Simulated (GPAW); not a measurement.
# A resonance of the Cu K edge of CrCuO2 (R-3m) against bond length

The cell was scaled uniformly, with the atoms at fixed fractional places, and the Cu K spectrum of atom 1 (2 O at 1.85 Å (linear, site symmetry -3m) at V × 1) was computed each time (GPAW, LDA + U (Cr 3.7 eV and Cu 5 eV), full core hole (charged cell), 16-atom cell with 5.9 Å between holes, 3×3×3 k points, dipole transitions, Gaussian full width 1.55 eV up to 4 eV, rising linearly to 3.5 eV at 25 eV). One of the maxima over 12 eV that can be followed through the series is drawn at random; its energy counts from each run's own zero, the lowest empty level, and is refined by a parabola through three grid points.

| volume | nearest distance R (Å) | maximum (eV) |
| --- | --- | --- |
| V × 0.94 | 1.808 | ? |
| V × 1 | 1.845 | 17.09 |
| V × 1.03 | 1.864 | 16.78 |
| V × 1.09 | 1.899 | 16.20 |

A scattering resonance should follow E = a + b/R². Fit this to the given rows and predict the maximum at V × 0.94.

With x = 1/R²: 0.29377, 0.28781 and 0.27730 Å⁻², mean 0.28629; the mean of E is 16.690 eV. Σ(x − x̄)(E − Ē) = 0.007534 and Σ(x − x̄)² = 0.0001391, so b = 54.2 eV Å² and a = 16.690 − 54.2 × 0.28629 = 1.18 eV. The line passes the given rows within 0.01 eV. At R = 1.808 Å, x = 0.30592 and E = 17.75 eV. The run gives 17.76 eV: the extrapolation misses by -0.01 eV, against a total move of 1.56 eV over the series. The offset a shouldn't be read as the rule's energy origin: the zero itself moves with volume. Over so small a range of R any smooth trend fits this form. The hole lies in one spin channel, while the script sums the empty states of both and takes the lower zero; where the two channels are split, this blurs and shifts the curve. The script folds with a Gaussian, whereas the core hole's own line is a Lorentzian, so the onset is too steep and the first peak too high.

Measured cost of this study's runs, whether or not they are used above (GPAW, LDA+U, spin-polarised, CrCuO2, cutoff 500 eV), all on 2 MPI ranks of Arm Neoverse V1, shared host:

| run | atoms | k-mesh | spectrum's k-mesh | empty bands | core hole | wall time |
| --- | --- | --- | --- | --- | --- | --- |
| SCF | 4 | 10×10×10 | – | – | – | 7.7 min |
| core-level spectrum | 16 | 3×3×3 | 3×3×3 | 127 | FCH | 7.7 min |
| core-level spectrum | 16 | 3×3×3 | 3×3×3 | 121 | FCH | 7.6 min |
| core-level spectrum | 16 | 3×3×3 | 3×3×3 | 130 | FCH | 6.5 min |
| core-level spectrum | 16 | 3×3×3 | 3×3×3 | 136 | FCH | 8.9 min |

[Hosts, paths, dates, database ids (printed as entryN), source tags and the programs' standing remarks are cut or masked in the printed files.]

[Lists of maxima count a maximum above −3 eV only where it reaches 4 % of the highest in the window and stands out from its surroundings by 2 % of it (1.5 % where it reaches 55 %); shoulders and weaker maxima are passed over, and of the rest the first, up to two pre-edge ones and the few strongest are named.]
